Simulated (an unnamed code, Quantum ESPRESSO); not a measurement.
# AgBr (Fm-3m): converging a phonon run

Which settings are enough for the phonons of AgBr (Fm-3m)?

Method: DFT PBE, scalar-relativistic, plane waves, PseudoDojo norm-conserving pseudopotentials, in Quantum ESPRESSO 7.5.

Report form: the programs' logs are mostly left out.

The database entry behind the starting cell differs from later determinations by our own check (about 0.6 % short of the room-temperature cell), so it need not match the best structure at ambient conditions.

**1. The structure**

Symmetry: Fm-3m, No. 225, cubic system. The conventional cell has a = 5.740 Å, b = 5.740 Å, c = 5.740 Å, α = 90.00°, β = 90.00°, γ = 90.00°. Nearest to Ag lie 6 Br at 2.87 Å. Nearest to Br lie 6 Ag at 2.87 Å. Farther neighbours and most contacts between anions are not listed.

**2. A first look**

Before anything dear is run, a loose run with smearing shows whether this is a metal and how far the cell is from rest.

File probe.in:

```
&CONTROL
  calculation = 'scf'
  prefix      = 'x'
  outdir      = './tmp'
  pseudo_dir  = './pseudo'
  tprnfor     = .true.
  tstress     = .true.
  verbosity   = 'high'
/
&SYSTEM
  ibrav       = 2
  celldm(1)   = 10.84759487
  nat         = 2
  ntyp        = 2
  ecutwfc     = 82.0
  occupations = 'smearing'
  smearing    = 'gaussian'
  degauss     = 0.01
/
&ELECTRONS
  conv_thr         = 1.0d-07
  mixing_beta      = 0.7
  electron_maxstep = 100
/
ATOMIC_SPECIES
 Ag    107.8682  Ag.upf
 Br     79.9040  Br.upf
ATOMIC_POSITIONS crystal
 Ag     0.000000000   0.000000000   0.000000000
 Br     0.500000000   0.500000000   0.500000000
K_POINTS automatic
 6 6 6 0 0 0
```

The run is started by

```console
OMP_NUM_THREADS=1 mpirun -n 4 pw.x -nk 4 -in probe.in > probe.out
```

Run time: 4.2 s. Hardware: 4 MPI ranks of Arm Neoverse V2, shared host; 16 s of CPU time.

This step gave:

```yaml
volume_per_atom: 23.64 Å³
pressure: 2.205 GPa
gap_on_the_k_mesh: 0.6715 eV
```

A gap of 0.67 eV opens on this mesh, so the crystal is taken as an insulator; the start stands at 2.2 GPa.

**3. Relaxing the cell and atoms**

The relaxation runs at a cutoff a fifth above that of the response, since stress converges more slowly with the basis than frequencies do. Forces and stress are brought to rest with tight thresholds.

File relax.in:

```
&CONTROL
  calculation   = 'vc-relax'
  prefix        = 'x'
  outdir        = './tmp'
  pseudo_dir    = './pseudo'
  tprnfor       = .true.
  tstress       = .true.
  forc_conv_thr = 2.0d-05
  etot_conv_thr = 1.0d-07
  nstep         = 40
/
&SYSTEM
  ibrav       = 2
  celldm(1)   = 10.84759487
  nat         = 2
  ntyp        = 2
  ecutwfc     = 98
  occupations = 'fixed'
  nbnd        = 15
/
&ELECTRONS
  conv_thr         = 1.0d-11
  mixing_beta      = 0.7
  electron_maxstep = 100
/
&IONS
/
&CELL
  press_conv_thr = 0.2
/
ATOMIC_SPECIES
 Ag    107.8682  Ag.upf
 Br     79.9040  Br.upf
ATOMIC_POSITIONS crystal
 Ag     0.000000000   0.000000000   0.000000000
 Br     0.500000000   0.500000000   0.500000000
K_POINTS automatic
 8 8 8 0 0 0
```

The run is started by

```console
OMP_NUM_THREADS=1 mpirun -n 4 pw.x -nk 4 -in relax.in > relax.out
```

Elapsed: 69 s, on 4 MPI ranks; 4.6 min of CPU time.

Step by step:

```
step  energy less that of the first step (eV)  largest force (eV/Å)  pressure (GPa)  volume (Å³)
   1                                   0.0000                0.0000            2.29        47.29
   2                                  -0.0069                0.0000            1.71        47.84
   3                                  -0.0123                0.0000            1.12        48.46
   4                                  -0.0165                0.0000            0.31        49.39
   5                                  -0.0168                0.0000            0.02        49.75
   6                                  -0.0168                0.0000            0.00        49.78
   7                                  -0.0169                0.0000            0.00        49.78
```

```
conventional cell, symmetrised  before  after  change
                         a (Å)   5.740  5.839  +1.7 %
                         b (Å)   5.740  5.839  +1.7 %
                         c (Å)   5.740  5.839  +1.7 %
              volume (Å³/atom)   23.64  24.89  +5.3 %
```

Final coordinates:

```
CELL_PARAMETERS angstrom
-2.91965 0.00000 2.91965
0.00000 2.91965 2.91965
-2.91965 2.91965 0.00000
ATOMIC_POSITIONS crystal
Ag 0.00000 0.00000 0.00000
Br 0.50000 0.50000 0.50000
```

The last row of the table of steps is pw.x's closing run on a basis chosen anew for the final cell, so its energy can jump.

Numbers from this step:

```yaml
volume_per_atom: 24.89 Å³
pressure: -0.001 GPa
gap_on_the_k_mesh: 0.6881 eV
```

The volume changes by +5.3 % from the cell with which this run began.

**4. Self-consistent run for the response**

The response is built on this ground state, so it is converged far tighter than an energy would need. With a gap, occupations are fixed, which also allows the response to an electric field.

File scf.in:

```
&CONTROL
  calculation = 'scf'
  prefix      = 'x'
  outdir      = './tmp'
  pseudo_dir  = './pseudo'
  tprnfor     = .true.
  tstress     = .true.
/
&SYSTEM
  ibrav       = 2
  celldm(1)   = 11.03466212
  nat         = 2
  ntyp        = 2
  ecutwfc     = 82.0
  occupations = 'fixed'
  nbnd        = 15
/
&ELECTRONS
  conv_thr         = 1.0d-12
  mixing_beta      = 0.7
  electron_maxstep = 100
/
ATOMIC_SPECIES
 Ag    107.8682  Ag.upf
 Br     79.9040  Br.upf
ATOMIC_POSITIONS crystal
 Ag     0.000000000   0.000000000   0.000000000
 Br     0.500000000   0.500000000   0.500000000
K_POINTS automatic
 8 8 8 0 0 0
```

The run is started by

```console
OMP_NUM_THREADS=1 mpirun -n 4 pw.x -nk 4 -in scf.in > scf.out
```

The job ended after 10 s (4 MPI ranks).

This step gave:

| Item | Value |
| --- | --- |
| pressure | -0.061 GPa |

The cell stands at -0.061 GPa, close enough for phonons.

**5. Linear response at Γ**

At q = 0 one unit cell holds all displacements; symmetry groups them into irreducible representations that are solved one by one. The response to a field gives ε∞ and the Born charges, which polar modes need.

File ph.in:

```
phonons
&INPUTPH
  prefix = 'x'
  outdir = './tmp'
  fildyn = 'g.dyn'
  tr2_ph = 1.0d-18
  epsil  = .true.
/
0.000000000000 0.000000000000 0.000000000000
```

The run is started by

```console
OMP_NUM_THREADS=1 mpirun -n 4 ph.x -nk 4 -in ph.in > ph.out
```

It took 4.5 min on 4 MPI ranks; 18 min of CPU time.

This step gave:

```
miss of the charge sum rule                                       : 0.005280 e
largest acoustic frequency at the zone centre before the sum rule : -1.73 cm⁻¹
highest optical zone-centre mode (no LO-TO term)                  : 68.14 cm⁻¹
lowest optical zone-centre mode                                   : 68.14 cm⁻¹
mean high-frequency dielectric constant                           : 5.952
largest Born charge in size (third of the trace)                  : 1.550 e
```

Born charge (rows field, columns displacement), before the sum rule (e), principal values of the symmetric part by kind of site:

```
atom  atoms with these values    low  middle   high   mean
 Ag1                        1   1.55    1.55   1.55   1.55
 Br2                        1  -1.55   -1.55  -1.55  -1.55
```

In full for Ag1:

```
1.55 0.00 0.00
0.00 1.55 0.00
0.00 0.00 1.55
```

High-frequency dielectric tensor:

```
5.95 0.00 0.00
0.00 5.95 0.00
0.00 0.00 5.95
```

The acoustic modes at Γ come out as far as 1.7 cm⁻¹ from zero, where they should vanish, a small numerical error; the Born charges miss their sum rule by 0.0053 e, which is good.

**6. Modes with the sum rule**

A rigid shift of the crystal must cost nothing, but grids and finite bases break this; the acoustic sum rule is imposed before the matrix is diagonalised again. With Born charges the intensities follow, and the static dielectric tensor.

File dynmat.in:

```
&INPUT
  fildyn = 'g.dyn'
  asr    = 'simple'
  fileig = 'dynmat.eig'
  lperm  = .true.
/
```

The run is started by

```console
dynmat.x -in dynmat.in > dynmat.out
```

Elapsed: 0.52 s, on 1 thread.

This step gave:

* highest optical zone-centre mode (no LO-TO term): 68.16 cm⁻¹
* lowest optical zone-centre mode: 68.16 cm⁻¹
* mean static dielectric constant: 17.06

Unit eigenvectors of the mass-weighted matrix after the sum rule; no LO-TO term. Modes at Γ, with each element's share of the kinetic energy:

```
mode  frequency (cm⁻¹)  symmetry  Ag %  Br %
   1               0.0  acoustic    57    43
   2               0.0  acoustic    57    43
   3               0.0  acoustic    57    43
   4              68.2       T1u    43    57
   5              68.2       T1u    43    57
   6              68.2       T1u    43    57
```

Displacements in mode 4 (68.2 cm⁻¹), the largest set to 1:
```
Ag1 -0.74 -0.74  0.00
Br2  1.00  1.00  0.00
```

Degenerate modes summed, no LO-TO term. Lines of the infrared spectrum (strongest = 100):

```
position (cm⁻¹)  lines merged  label  IR intensity, relative
             68             3    T1u                     100
```

Static dielectric tensor (ions relaxed, fixed cell):

```
17.06  0.00  0.00
 0.00 17.06  0.00
 0.00  0.00 17.06
```

The rule moves no optical mode by more than 0.1 cm⁻¹.

**7. A frozen mode**

The atoms are moved along one mode, by 0.015 Å at most in any Cartesian component, and the restoring forces give its frequency without the response code: a check of the response kernel of this functional.

File frozen.in:

```
&CONTROL
  calculation = 'scf'
  prefix      = 'x'
  outdir      = './tmp'
  pseudo_dir  = './pseudo'
  tprnfor     = .true.
/
&SYSTEM
  ibrav       = 2
  celldm(1)   = 11.03466212
  nat         = 2
  ntyp        = 2
  ecutwfc     = 82.0
  occupations = 'fixed'
  nbnd        = 15
/
&ELECTRONS
  conv_thr         = 1.0d-11
  mixing_beta      = 0.7
  electron_maxstep = 100
/
ATOMIC_SPECIES
 Ag    107.8682  Ag.upf
 Br     79.9040  Br.upf
ATOMIC_POSITIONS crystal
 Ag     0.000000000   0.000000000   0.003806259
 Br     0.500000000   0.500000000   0.494862391
K_POINTS automatic
 8 8 8 0 0 0
```

The run is started by

```console
OMP_NUM_THREADS=1 mpirun -n 4 pw.x -nk 4 -in frozen.in > frozen.out
```

The job ended after 24 s (4 MPI ranks; 96 s of CPU time).

This step gave:

```
gap on the k-mesh              : 0.6878 eV
frequency from the forces      : 68.3 cm⁻¹
frequency from linear response : 68.2 cm⁻¹
```

The forces give 68.3 cm⁻¹ against 68.2 cm⁻¹ from linear response after the sum rule.

**8. Modes along a direction of q (1 0 0)**

A longitudinal polar mode sets up a macroscopic field that stiffens it; the term hangs on the direction from which q goes to zero.

File dynmat.in:

```
&INPUT
  fildyn = 'g.dyn'
  asr    = 'simple'
  fileig = 'dynmat.eig'
  q(1)   = 1.0
  q(2)   = 0.0
  q(3)   = 0.0
/
```

The run is started by

```console
dynmat.x -in dynmat.in > dynmat.out
```

It took 0.51 s on 1 thread.

Read from the output:

| Quantity | Value |
| --- | --- |
| highest mode moved by the LO-TO term | 115.4 cm⁻¹ |

Zone-centre frequencies as printed; negative means imaginary. Modes:

```
mode  frequency (cm⁻¹)
   1                 0
   2                 0
   3                 0
   4             68.16
   5             68.16
   6             115.4
```

The field moves one mode, from 68 to 115 cm⁻¹; the others stay.

**9. Linear response at Γ, alpha_mix 0.1**

Mixing decides how fast the response converges, and should not change where it ends.

It starts from a fresh copy of the ground state of step 4.

File ph.in:

```
phonons
&INPUTPH
  prefix       = 'x'
  outdir       = './tmp'
  fildyn       = 's.dyn'
  tr2_ph       = 1.0d-18
  epsil        = .true.
  alpha_mix(1) = 0.1
  niter_ph     = 60
/
0.000000000000 0.000000000000 0.000000000000
```

The run is started by

```console
OMP_NUM_THREADS=1 mpirun -n 4 ph.x -nk 4 -in ph.in > ph.out
```

Elapsed: 4.8 min, on 4 MPI ranks.

The run was cut off at its time limit.

**10. Linear response at Γ, alpha_mix 0.3**

It starts from a fresh copy of the ground state of step 4.

Edit ph.in of step 9 so:

```diff
@@ -7,3 +7,3 @@
   epsil        = .true.
-  alpha_mix(1) = 0.1
+  alpha_mix(1) = 0.3
   niter_ph     = 60
```

Wall time 5.4 min (4 MPI ranks).

The run was cut off at its time limit.

**11. Linear response at Γ, alpha_mix 0.5**

It starts from a fresh copy of the ground state of step 4.

Edit ph.in of step 10 so:

```diff
@@ -7,3 +7,3 @@
   epsil        = .true.
-  alpha_mix(1) = 0.3
+  alpha_mix(1) = 0.5
   niter_ph     = 60
```

It took 5.1 min on 4 MPI ranks; 20 min of CPU time.

The highest optical mode without the LO-TO term lies at 68.1 cm⁻¹; 27 response iterations.

**12. Zone-centre response, alpha_mix 0.7**

It starts from a fresh copy of the ground state of step 4.

Edit ph.in of step 11 so:

```diff
@@ -7,3 +7,3 @@
   epsil        = .true.
-  alpha_mix(1) = 0.5
+  alpha_mix(1) = 0.7
   niter_ph     = 60
```

It took 4.9 min on 4 MPI ranks; 20 min of CPU time.

The highest optical mode without the LO-TO term lies at 68.1 cm⁻¹, +0.0 from the run before; 26 response iterations.

**13. Zone-centre response, alpha_mix 0.9**

It starts from a fresh copy of the ground state of step 4.

Edit ph.in of step 12 so:

```diff
@@ -7,3 +7,3 @@
   epsil        = .true.
-  alpha_mix(1) = 0.7
+  alpha_mix(1) = 0.9
   niter_ph     = 60
```

Run time: 4.8 min. Hardware: 4 MPI ranks.

The highest optical mode without the LO-TO term lies at 68.1 cm⁻¹, -0.0 from the run before; 25 response iterations.

**14. The series together: alpha_mix**

No sum rule. Series, by row:

```
alpha_mix  mode 1 (cm⁻¹)  mode 2 (cm⁻¹)  mode 3 (cm⁻¹)  mode 4 (cm⁻¹)  mode 5 (cm⁻¹)  mode 6 (cm⁻¹)  mean ε∞  pressure (GPa)  CPU time (s)
      0.5          -1.59          -1.59          -1.59          68.14          68.14          68.14    5.952           -0.06          1269
      0.7          -1.73          -1.73          -1.73          68.14          68.14          68.14    5.952           -0.06          1213
      0.9          -1.82          -1.82          -1.82          68.13          68.13          68.13    5.952           -0.06          1194
```

**15. Zone-centre response, tr2_ph 1e-08**

tr2_ph bounds the squared change of the induced potential; errors in the frequencies go with its root.

It starts from a fresh copy of the ground state of step 4.

File ph.in:

```
phonons
&INPUTPH
  prefix = 'x'
  outdir = './tmp'
  fildyn = 's.dyn'
  tr2_ph = 1.0d-08
  epsil  = .true.
/
0.000000000000 0.000000000000 0.000000000000
```

It took 96 s on 4 MPI ranks; 6.4 min of CPU time.

**16. Zone-centre response, tr2_ph 1e-10**

It starts from a fresh copy of the ground state of step 4.

Edit ph.in of step 15 so:

```diff
@@ -5,3 +5,3 @@
   fildyn = 's.dyn'
-  tr2_ph = 1.0d-08
+  tr2_ph = 1.0d-10
   epsil  = .true.
```

Wall time 2.5 min (4 MPI ranks); 10 min of CPU time.

**17. Linear response at Γ, tr2_ph 1e-12**

It starts from a fresh copy of the ground state of step 4.

Edit ph.in of step 16 so:

```diff
@@ -5,3 +5,3 @@
   fildyn = 's.dyn'
-  tr2_ph = 1.0d-10
+  tr2_ph = 1.0d-12
   epsil  = .true.
```

Wall time 3 min (4 MPI ranks).

**18. Linear response at Γ, tr2_ph 1e-14**

It starts from a fresh copy of the ground state of step 4.

Edit ph.in of step 17 so:

```diff
@@ -5,3 +5,3 @@
   fildyn = 's.dyn'
-  tr2_ph = 1.0d-12
+  tr2_ph = 1.0d-14
   epsil  = .true.
```

Wall time 3.3 min (4 MPI ranks).

The run was cut off at its time limit.

**19. Linear response at Γ, tr2_ph 1e-16**

It starts from a fresh copy of the ground state of step 4.

Edit ph.in of step 18 so:

```diff
@@ -5,3 +5,3 @@
   fildyn = 's.dyn'
-  tr2_ph = 1.0d-14
+  tr2_ph = 1.0d-16
   epsil  = .true.
```

Elapsed: 3.5 min, on 4 MPI ranks.

The run was cut off at its time limit.

**20. Linear response at Γ, tr2_ph 1e-18**

It starts from a fresh copy of the ground state of step 4.

Edit ph.in of step 19 so:

```diff
@@ -5,3 +5,3 @@
   fildyn = 's.dyn'
-  tr2_ph = 1.0d-16
+  tr2_ph = 1.0d-18
   epsil  = .true.
```

It took 3.8 min on 4 MPI ranks.

The run was cut off at its time limit.

(Part 1 of 2 ends here.)

[Host names and launcher messages were left out of these logs when they were recorded.]

[Logs are printed without paths, hosts, clocks, repeated set-up lines and the standing remarks that a program may print on its own settings, such as how far it seeks lower states.]

[Hosts, paths, dates, database ids (printed as entryN), source tags and the programs' standing remarks are cut or masked in the printed files.]
